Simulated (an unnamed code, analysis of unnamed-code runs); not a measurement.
# Ag_Ca (0) in a 64-atom cell of CaO (Fm-3m), part 2 of 2

How does the lattice of CaO (Fm-3m) respond to Ag_Ca at charge 0, and which states lie at the filling edge? The model is a cell of 64 host atoms with 1 Ca taken out and 1 Ag put in.

unnamed code; plane-wave PAW DFT, LDA; relaxation and single points of a defect supercell.

So far: The starting structure; Relaxation, LDA.

## 2. Relaxation, LDA (continued)

Level of this step: plane-wave PAW DFT, LDA; relaxation of all atoms of a defect supercell (unnamed code).

The steps of the relaxation:

| step | energy less that of the first step (eV) | largest force component (eV/Å) |
| --- | --- | --- |
| 1 | 0.0000 | 0.6942 |
| 2 | -0.2981 | 0.8724 |
| 3 | -0.5782 | 1.0073 |
| 4 | -0.7201 | 0.1851 |
| 5 | -0.7329 | 0.0728 |
| 6 | -0.7478 | 0.2172 |
| 7 | -0.7558 | 0.0612 |
| 8 | -0.7587 | 0.0408 |
| 9 | -0.7596 | 0.0143 |
| 10 | -0.7598 | 0.0169 |
| 11 | -0.7602 | 0.0220 |
| 12 | -0.7603 | 0.0220 |
| 13 | -0.7697 | 0.0560 |
| 14 | -0.7694 | 0.0624 |
| 15 | -0.7697 | 0.0434 |
| 16 | -0.7697 | 0.0560 |
| 17 | -0.7207 | 0.2719 |
| 18 | -0.7711 | 0.0063 |

Relaxation steps 14, 15, 17 were tried and not accepted.

The atoms that moved most (Å, from the sites as typed, ahead of the random displacement, the mean shift of all atoms taken out):

| atom | dx | dy | dz | length |
| --- | --- | --- | --- | --- |
| O53 | 0.000 | 0.000 | 0.106 | 0.106 |
| O61 | 0.000 | 0.000 | -0.106 | 0.106 |
| O63 | 0.082 | 0.000 | 0.000 | 0.082 |
| O31 | -0.082 | 0.000 | 0.000 | 0.082 |
| O46 | 0.000 | -0.081 | 0.000 | 0.081 |
| O62 | 0.000 | 0.081 | 0.000 | 0.081 |
| Ca51 | 0.002 | 0.000 | 0.031 | 0.031 |
| Ca27 | -0.002 | 0.000 | -0.031 | 0.031 |

The largest force component ends at 0.0063 eV/Å, within the tolerance of 0.01 eV/Å. The energy fell by 0.77 eV, counted from the randomly displaced start.

Neighbours of Ag57 at the end:

| atom | distance (Å) |
| --- | --- |
| O61 | 2.248 |
| O53 | 2.248 |
| O62 | 2.435 |
| O46 | 2.435 |
| O31 | 2.436 |
| O63 | 2.436 |
| Ca60 | 3.299 |
| Ca28 | 3.299 |
| Ca12 | 3.299 |
| Ca44 | 3.299 |
| Ca27 | 3.309 |
| Ca59 | 3.309 |
| Ca51 | 3.309 |
| Ca19 | 3.309 |
| Ca58 | 3.309 |
| Ca42 | 3.309 |

## 3. Single point on the relaxed structure

Defect states can disperse in a cell of this size, so the energy is taken again at a 2×2×2 shifted mesh, on the relaxed structure. This run also reports how far each state near the gap is spread, and the spin density at the nuclei.

The sampling is now a 2×2×2 shifted mesh.

File q0_M1.point/input.yaml:

```yaml
crystal:
  checkpoint: "../q0_M1.relax_smeared.run"
  host: checkpoint
basis:
  ecutwfc: 420
  xc_grid: 2
hamiltonian:
  xc: lda
kpoints:
  mp_grid: { grid: [2, 2, 2], shift: [0.5, 0.5, 0.5] }
magnetization:
  spin_polarized: true
  initial_magnetization: 1
  spin_locking: { lock_magnetization: hard }
scf:
  occupations: { method: fermi_dirac, width: 0.01 }
  max_iter: 60
output:
  forces: true
  eigenvalues: true
  charged_corrections:
    epsilon: 3.86
    static_epsilon: 15.75
    defect_position: [0.5, 0.5, 0.5]
  eigenstates: { localisation: true }
  populations: true
  efg: {}
  band_densities: [{ bands: [v1, v1] }, { bands: [c1, c1] }]
  write_density: true
  write_potential: true
  volumetric_format: npy
checkpoint:
  write: "../q0_M1.point.run"
  compress: false
  write_wavefunctions: false
  write_every: 100000
```

Launch:

```console
> dft run input.yaml --threads 8 --pin off --max-ram 14131MiB --backend cpu --events-out ev --progress --plain --runs-dir out
```

Numbers of over 12 decimals in the logs are rounded to 6 here.

The log of the run:

```text
[...]
Warning: the atoms were moved onto the symmetric positions of the space group found under crystal.symmetry.tolerance 1.0e-5 (fractional; [...]
crystal.checkpoint: the structure is that of <dir>, a `relax` run, at its step 18: its result, under lda at a charge of 0 e; 64 atoms read, 3 with a starting moment; this run starts in the magnetic order that was found there; [...]
Ag: output.efg is read without spin–orbit coupling, which moves field gradients at and beside such atoms by some per cent and up to a factor of two; PAW files take it under magnetization.noncollinear and magnetization.spin_orbit
[...]
Crystal: 64 atoms, lattice volume = 834.786 Å³
Basis set: ecut = 420 eV, 16279 PW (Γ), exchange–correlation on 128×128×128 points (8 copies of the dense FFT grid, shifted against one another)
Bands: 325, of which v1, the nominal top of the filled ones, is band 261 counted from 1 (260 counted from 0)
Symmetry: 8 space group operations
[...]
k-points: 1 of 8
[...]
Starting moments: Σ|m| = 1 μB on 3 of 64 sites
[...]
SCF iter   1: F=—  HF=-80342.790915 eV  |F-HF|=—  |Δ(HF+E_count)|=         —  Δρ=1.06e-1 (↑1.06e-1 ↓9.69e-2)  dr2=8.36e2  dr2_m=2.23e-1  M=1.000 μB ∫|m|=1.031 μB  β_m=0.30  ethr=3.10e-3  ⟨swp⟩=7.0  Hψ=2802  notcnv=0  defer=104
[...]
spin=Collinear: Kerker preconditioning applied to the charge; magnetization (m = ρ↑ − ρ↓) channel mixes plain (no charge-response kernel on spin).
SCF iter   2: F=—  HF=-80303.524045 eV  |F-HF|=—  |Δ(HF+E_count)|=    3.93e1  Δρ=3.97e-2 (↑3.42e-2 ↓3.97e-2)  dr2=4.38e1  dr2_m=1.75e-1  M=1.000 μB ∫|m|=1.043 μB  β_m=0.29  ethr=3.10e-3  ⟨swp⟩=3.0  Hψ=1496  notcnv=0  defer=116
[...]
SCF iter  16: F=-80291.375047 eV  HF=-80291.375047 eV  |F-HF|=4.37e-9  |Δ(HF+E_count)|=   1.11e-9  Δρ=6.04e-7 (↑4.55e-7 ↓6.04e-7)  dr2=7.70e-9  dr2_m=3.05e-10  M=1.000 μB ∫|m|=1.108 μB  ethr=1.29e-11  ⟨swp⟩=6.0  Hψ=2943  notcnv=0
SCF 1 converged in 16 iterations: F = -80291.375047 eV  dr2 = 7.70e-9
[...]
SCF converged after 16 iterations
[...]
Magnetization: 1.0000 μB (261.0000 up, 260.0000 down)
Absolute magnetization: 1.1069 μB (∫|ρ↑−ρ↓|, with the PAW one-centre terms)
[...]
Per-site moments (μB) at R_I (Å): [(-2.710172153672554e-7, 0.968092), (-1.8355496298739586e-5, 0.968084), (-1.8372386458921443e-5, 0.968112), [... 61 left out ...]
Free energy (F): -80291.375047 eV
[...]
Internal energy: -80291.375037 eV  (E = F + TS)
E sigma→0 (E₀):  -80291.375042 eV
Entropy (-TS):   -0.000011 eV (-0.000 meV/atom)
Fermi energy:    8.790994 (↑ 10.351701, ↓ 8.790994) eV
[...]
--- Forces (eV/Å), atoms counted from 1 ---
  atom   1  Ca    -0.00000000     0.00000000     0.00000000
  atom   2  Ca     0.00000000     0.00356010    -0.01687153
  [... 9 atoms left out ...]
  atom  12  Ca    -0.03570245    -0.03836046     0.00000000
  [... 15 atoms left out ...]
  atom  28  Ca    -0.03570245     0.03836046     0.00000000
  [... 2 atoms left out ...]
  atom  31  O     -0.06320471     0.00000000     0.00000000
  [... 14 atoms left out ...]
  atom  46  O      0.00000000    -0.06238817     0.00000000
  [... 6 atoms left out ...]
  atom  53  O      0.00000000     0.00000000    -0.19288731
  [... 3 atoms left out ...]
  atom  57  Ag     0.00000000     0.00000000     0.00000000
  [... 2 atoms left out ...]
  atom  60  Ca     0.03570245     0.03836046     0.00000000
  atom  61  O      0.00000000     0.00000000     0.19288731
  atom  62  O      0.00000000     0.06238817     0.00000000
  atom  63  O      0.06320471     0.00000000     0.00000000
  [... 1 atom left out ...]
  max |Σ_I F_I| component: 2.95e-17 eV/Å
--- PAW observables at the nuclei: V_zz in 10²¹ V/m², potentials from the cell's mean, atoms counted from 1 ---
  [... 22 lines on atoms farther from the defect left out ...]
  atom  12  Ca V_zz =    -0.289418   η = 0.9283   by run symmetry: allowed
            electrostatic potential = -2218.290380 V   contact ρ = 40968.513754 e/Å³   contact ρ_s (e/Å³): all electrons -0.015945, valence -0.016119
  [... 30 lines on atoms farther from the defect left out ...]
  atom  28  Ca V_zz =    -0.289418   η = 0.9283   by run symmetry: allowed
[...]
atom  31  O  V_zz =    +3.774922   η = 0.0266   by run symmetry: allowed
[...]
atom  46  O  V_zz =    +3.802357   η = 0.0260   by run symmetry: allowed
[...]
atom  53  O  V_zz =    +9.086576   η = 0.0000   by run symmetry: allowed
[...]
atom  57  Ag V_zz =   +15.217850   η = 0.0069   by run symmetry: allowed
[...]
atom  60  Ca V_zz =    -0.289418   η = 0.9283   by run symmetry: allowed
[...]
atom  61  O  V_zz =    +9.086576   η = 0.0000   by run symmetry: allowed
[...]
atom  62  O  V_zz =    +3.802357   η = 0.0260   by run symmetry: allowed
[...]
atom  63  O  V_zz =    +3.774922   η = 0.0266   by run symmetry: allowed
[...]
--- Band table (eV) ---
[...]
--- Löwdin populations: 64 sites ---
  site symbol       q [e]    m [muB]
     0     Ca      8.3566    -0.0000
     1     Ca      8.3567    -0.0000
  [... 9 atoms left out ...]
    11     Ca      8.3557    -0.0007
  [... 15 atoms left out ...]
    27     Ca      8.3557    -0.0007
  [... 2 atoms left out ...]
    30      O      7.2515     0.0685
  [... 14 atoms left out ...]
    45      O      7.2510     0.0693
  [... 6 atoms left out ...]
    52      O      7.1710     0.1939
  [... 3 atoms left out ...]
    56     Ag     18.1758     0.3338
  [... 2 atoms left out ...]
    59     Ca      8.3557    -0.0007
    60      O      7.1710     0.1939
    61      O      7.2510     0.0693
    62      O      7.2515     0.0685
  [... 1 atom left out ...]
  spilling = 0.019897 (of n_electrons = 521.000000)
--- Band densities, each state counted as filled ---
  window                                       electrons  max residual (eV)  cut levels
  bands: [v1, v1]                    1.000000 + 1.000000             1.2e-4           0
  bands: [c1, c1]                    1.000000 + 1.000000             2.4e-4           0
```

It took 35 s on 8 threads of Arm Neoverse N1, shared host; peak memory 2.4 GiB.

The column dr2 measures how far the density is from self-consistency, as an energy; F and HF (Harris–Foulkes) agree once it is small.

Under LDA at a 2×2×2 shifted mesh the largest force component on this structure is 0.19 eV/Å, so it isn't at rest in these settings.

From eigenstates.tsv, first k-point; energies on the run's zero. The participation number counts the atoms that a state is spread over, of 64; bands count from 0.

| spin | band | energy (eV) | occupation | participation | largest share on | share |
| --- | --- | --- | --- | --- | --- | --- |
| down | 254 | 7.695 | 1.00 | 29.0 | O15 | 0.06 |
| down | 255 | 7.723 | 1.00 | 30.1 | Ag57 | 0.06 |
| down | 256 | 7.742 | 1.00 | 25.0 | O31 | 0.06 |
| down | 257 | 7.849 | 1.00 | 34.4 | O6 | 0.04 |
| down | 258 | 7.866 | 1.00 | 31.3 | O15 | 0.05 |
| down | 259 | 8.692 | 1.00 | 5.2 | Ag57 | 0.33 |
| down | 260 | 8.890 | 0.00 | 5.0 | Ag57 | 0.36 |
| down | 261 | 12.189 | 0.00 | 55.2 | Ca1 | 0.03 |
| down | 262 | 12.193 | 0.00 | 54.8 | Ca1 | 0.03 |
| down | 263 | 12.202 | 0.00 | 51.1 | Ca17 | 0.03 |
| down | 264 | 12.720 | 0.00 | 53.6 | Ca49 | 0.04 |
| up | 255 | 7.693 | 1.00 | 33.0 | O21 | 0.04 |
| up | 256 | 7.715 | 1.00 | 25.5 | O15 | 0.06 |
| up | 257 | 7.839 | 1.00 | 32.9 | O7 | 0.05 |
| up | 258 | 7.856 | 1.00 | 30.4 | O15 | 0.05 |
| up | 259 | 8.469 | 1.00 | 5.5 | Ag57 | 0.33 |
| up | 260 | 8.524 | 1.00 | 5.3 | Ag57 | 0.32 |
| up | 261 | 12.185 | 0.00 | 55.3 | Ca1 | 0.03 |
| up | 262 | 12.190 | 0.00 | 54.9 | Ca1 | 0.03 |
| up | 263 | 12.200 | 0.00 | 51.2 | Ca17 | 0.03 |
| up | 264 | 12.715 | 0.00 | 53.6 | Ca49 | 0.04 |
| up | 265 | 12.720 | 0.00 | 52.6 | Ca49 | 0.04 |

Under LDA at the first k-point of a 2×2×2 shifted mesh, the highest filled state is spin down, spread over 5 of 64 atoms, and the lowest empty one, 0.20 eV above it, is spin down, spread over 5 of 64 atoms.

Löwdin populations of the atoms near the centre, and their excess over far atoms of the same element, which can also hold differences between inequivalent host sites (the log counts sites from 0):

| atom | distance from the centre (Å) | electrons | excess |
| --- | --- | --- | --- |
| Ag57 | 0.01 | 18.176 | - |
| O53 | 2.25 | 7.171 | -0.140 |
| O61 | 2.25 | 7.171 | -0.140 |
| O31 | 2.43 | 7.251 | -0.060 |
| O62 | 2.43 | 7.251 | -0.060 |
| O46 | 2.44 | 7.251 | -0.060 |
| O63 | 2.44 | 7.251 | -0.060 |
| Ca28 | 3.29 | 8.356 | -0.001 |

The largest moments in the atoms' spheres: Ag57 0.36, O53 0.17, O61 0.17, O62 0.06, O46 0.06, O31 0.06 μB.

Isotropic hyperfine couplings from the contact spin densities (Fermi contact term with core polarisation, no dipolar part), the largest:

| atom | isotope | distance from the centre (Å) | contact spin density (e/Å³) | A (MHz) |
| --- | --- | --- | --- | --- |
| Ag57 | 107Ag | 0.01 | -1.73 | 46.5 |
| O53 | 17O | 2.25 | 0.383 | -34.4 |
| O61 | 17O | 2.25 | 0.383 | -34.4 |
| Ca49 | 43Ca | 4.71 | 0.193 | -8.6 |
| O46 | 17O | 2.44 | 0.0825 | -7.4 |
| O62 | 17O | 2.43 | 0.0825 | -7.4 |
| O31 | 17O | 2.43 | 0.0812 | -7.3 |
| O63 | 17O | 2.44 | 0.0812 | -7.3 |
| Ca41 | 43Ca | 4.71 | 0.0670 | -3.0 |
| Ca25 | 43Ca | 4.70 | 0.0662 | -3.0 |

Spin density in the ac plane at fractional y = 0.500, through the centre, with atoms of Ca and O and Ag within 0.45 Å of it.

Values in e/Å³, 13 rows by 16 columns, each cell a mean:
```
0.00 0.00 0.00 0.00 0.00 0.00 0.00 0.00 0.01 0.00 0.00 0.00 0.00 0.00 0.00 0.00
0.00 0.00 0.00 0.00 0.00 0.00 0.00 0.01 0.01 0.00 0.00 0.00 0.00 0.00 0.00 0.00
0.00 0.00 0.00 0.00 0.00 0.00 0.00 0.07 0.14 0.01 0.00 0.00 0.00 0.00 0.00 0.00
0.00 0.00 0.00 0.00 0.00 0.00 0.00 0.11 0.24 0.01 0.00 0.00 0.00 0.00 0.00 0.00
0.00 0.00 0.00 0.00 0.00 0.00 0.00 0.02 0.04 0.00 0.00 0.00 0.00 0.00 0.00 0.00
0.00 0.00 0.00 0.01 0.02 0.00 0.00 0.14 0.31 0.00 0.00 0.02 0.01 0.01 0.00 0.00
0.00 0.00 0.01 0.07 0.10 0.01 0.02 0.18 0.35 0.04 0.00 0.08 0.08 0.03 0.00 0.00
0.00 0.00 0.00 0.00 0.00 0.00 0.00 0.09 0.20 0.00 0.00 0.00 0.00 0.00 0.00 0.00
0.00 0.00 0.00 0.00 0.00 0.00 0.00 0.05 0.10 0.01 0.00 0.00 0.00 0.00 0.00 0.00
0.00 0.00 0.00 0.00 0.00 0.00 0.00 0.11 0.24 0.01 0.00 0.00 0.00 0.00 0.00 0.00
0.00 0.00 0.00 0.00 0.00 0.00 0.00 0.05 0.08 0.01 0.00 0.00 0.00 0.00 0.00 0.00
0.00 0.00 0.00 0.00 0.00 0.00 0.00 0.01 0.01 0.00 0.00 0.00 0.00 0.00 0.00 0.00
0.00 0.00 0.00 0.00 0.00 0.00 0.00 0.00 0.00 0.00 0.00 0.00 0.00 0.00 0.00 0.00
```
Columns run along a (9.4 Å), rows up along c (9.4 Å). Atoms in or near the plane, at fractional coordinates: Ca at (0.00, 0.00), Ca at (0.25, 0.25), O at (0.00, 0.25), O at (0.25, 0.00), Ca at (0.00, 0.50), Ca at (0.25, 0.75), O at (0.00, 0.75), O at (0.24, 0.50), Ca at (0.50, 0.00), Ca at (0.75, 0.25), O at (0.50, 0.26), O at (0.75, 0.00), Ag at (0.50, 0.50), Ca at (0.75, 0.75) and more.

Electrostatic potential energy in the ac plane at fractional y = 0.500, through the centre, with atoms of Ca and O and Ag within 0.45 Å of it. With pseudopotentials it is smooth inside the atoms' cores, unlike the true potential.

Values in eV, 13 rows by 16 columns, each cell a mean:
```
-34  -5  11  -6 -18   8   4 -26 -35  -5  10  -9 -16   9   4 -26
  6  10  11   8   6  10  10   7   5   9  10   8   6  10  11   7
-19   8   4 -25 -33  -4  10  -4 -12   9   4 -25 -33  -4  11  -9
-28   6   2 -36 -45  -9  10 -22 -35   4   2 -36 -45 -10  10 -17
  8  11   9   2  -1   8  11   7   4  11  10   2  -1   7  11   9
-23   0  11  -3  -4  12   6 -14 -18   0  12   3  -8   9   6 -16
-49 -11   7 -29 -32   8   0 -27 -32 -10  11 -17 -38  -1   1 -40
 -9   5  11   6   5  12   9  -5  -9   5  12   8   3  11   8  -5
  3  11   8  -8 -13   4  11   2  -3  11   8  -8 -13   3  11   7
-36   4   1 -41 -50 -12   9 -25 -38   3   1 -41 -50 -12  10 -23
 -6  11   7 -13 -20   1  11   5   0  11   6 -13 -20   1  11   1
 -1   7  11   9   8  11   9   1  -1   7  11   9   8  11   9   2
-44  -9  10 -16 -31   4   2 -36 -45  -9  10 -20 -29   7   2 -36
```
Columns run along a (9.4 Å; values clipped at the 3rd and 97th percentile), rows up along c (9.4 Å). Atoms in or near the plane, at fractional coordinates: Ca at (0.00, 0.00), Ca at (0.25, 0.25), O at (0.00, 0.25), O at (0.25, 0.00), Ca at (0.00, 0.50), Ca at (0.25, 0.75), O at (0.00, 0.75), O at (0.24, 0.50), Ca at (0.50, 0.00), Ca at (0.75, 0.25), O at (0.50, 0.26), O at (0.75, 0.00), Ag at (0.50, 0.50), Ca at (0.75, 0.75) and more.

Valence density in the ac plane at fractional y = 0.500, through the centre, with atoms of Ca and O and Ag within 0.45 Å of it. It is the smooth field of the valence electrons, not physical close to the nuclei.

Values in e/Å³, 13 rows by 16 columns, each cell a mean:
```
 4  1  0  2  3  1  0  3  4  1  0  2  3  1  0  3
 0  0  0  0  0  0  0  0  0  0  0  0  0  0  0  0
 3  1  0  3  3  1  0  2  2  1  0  3  3  1  0  2
 4  1  0  4  5  1  0  3  5  1  0  4  5  1  0  3
 0  0  0  1  1  0  0  1  1  0  0  1  1  0  0  0
 2  1  0  2  2  0  0  4  5  1  0  1  2  1  0  2
 6  1  1  4  5  1  1 10 15  3  0  3  6  1  1  4
 1  0  0  1  1  0  0  2  2  1  0  1  1  0  0  1
 1  0  0  1  1  0  0  1  1  0  0  1  1  0  0  1
 5  1  1  4  6  1  0  4  5  1  1  4  6  1  0  4
 2  0  0  1  2  0  0  1  1  0  0  1  2  0  0  1
 1  0  0  0  1  0  0  0  1  0  0  0  1  0  0  1
 5  1  0  3  5  1  0  4  5  1  0  3  4  1  0  4
```
Columns run along a (9.4 Å), rows up along c (9.4 Å). Atoms in or near the plane, at fractional coordinates: Ca at (0.00, 0.00), Ca at (0.25, 0.25), O at (0.00, 0.25), O at (0.25, 0.00), Ca at (0.00, 0.50), Ca at (0.25, 0.75), O at (0.00, 0.75), O at (0.24, 0.50), Ca at (0.50, 0.00), Ca at (0.75, 0.25), O at (0.50, 0.26), O at (0.75, 0.00), Ag at (0.50, 0.50), Ca at (0.75, 0.75) and more.

From the caveats of place-levels on the LDA run of this state at a 2×2×2 shifted mesh, each cut to its opening words:

- charge 0 (1 μB): it set out from the moments of a save, which an earlier run chose

## 4. Summary of results

```json
{
 "charge": "0",
 "total moment": "1.00 μB, locked in the input",
 "energy gained in the first finished relaxation of this state as set up": "0.77 eV, from the randomly displaced start",
 "largest displacement from the ideal sites": "0.11 Å",
 "neighbours of Ag57": "O 2.25, O 2.25, O 2.43, O 2.44, O 2.44, O 2.44 Å",
 "move of Ag57 off its site": "0.00 Å",
 "highest filled state at the first k-point": "spin down, spread over 5 of 64 atoms",
 "lowest empty state at the first k-point": "0.20 eV above it, spin down, spread over 5 of 64 atoms",
 "largest moment in an atom's sphere": "0.36 μB on Ag57"
}
```

What this shows: At charge 0 the cell relaxes by 0.77 eV from its start (a figure that depends in part on that start) in its first finished relaxation; after the last one (LDA) atoms stand up to 0.11 Å from the ideal sites; at the first k-point the highest filled state is spread over 5 of 64 atoms and the lowest empty one lies 0.20 eV above it. place-levels (LDA) holds charge 0 at 1 μB, and puts (0/−1) at 0.87 eV above the valence top, with a gap of 3.45 eV. The energy fell by 0.771 eV from the randomly displaced start; against the sites as typed, O53 ends farthest off, by 0.11 Å, once the mean shift is taken out. Limits: LDA makes the gap too small and tends to spread out bound carriers; spin–orbit coupling, which can matter with heavy atoms, is left out; force components of up to 0.19 eV/Å remain in a run at the final settings.

[Logs are printed without paths, hosts, clocks, repeated set-up lines and the standing remarks that a program may print on its own settings, such as how far it seeks lower states.]

[Hosts, paths, dates, database ids (printed as entryN), source tags and the programs' standing remarks are cut or masked in the printed files.]

[A defect's name tells the site on which it was built; relaxed atoms can leave that site.]

[For some hosts the program warned that the k-mesh of the response run may be too coarse for force constants and the static dielectric constant; such warnings are not shown here.]
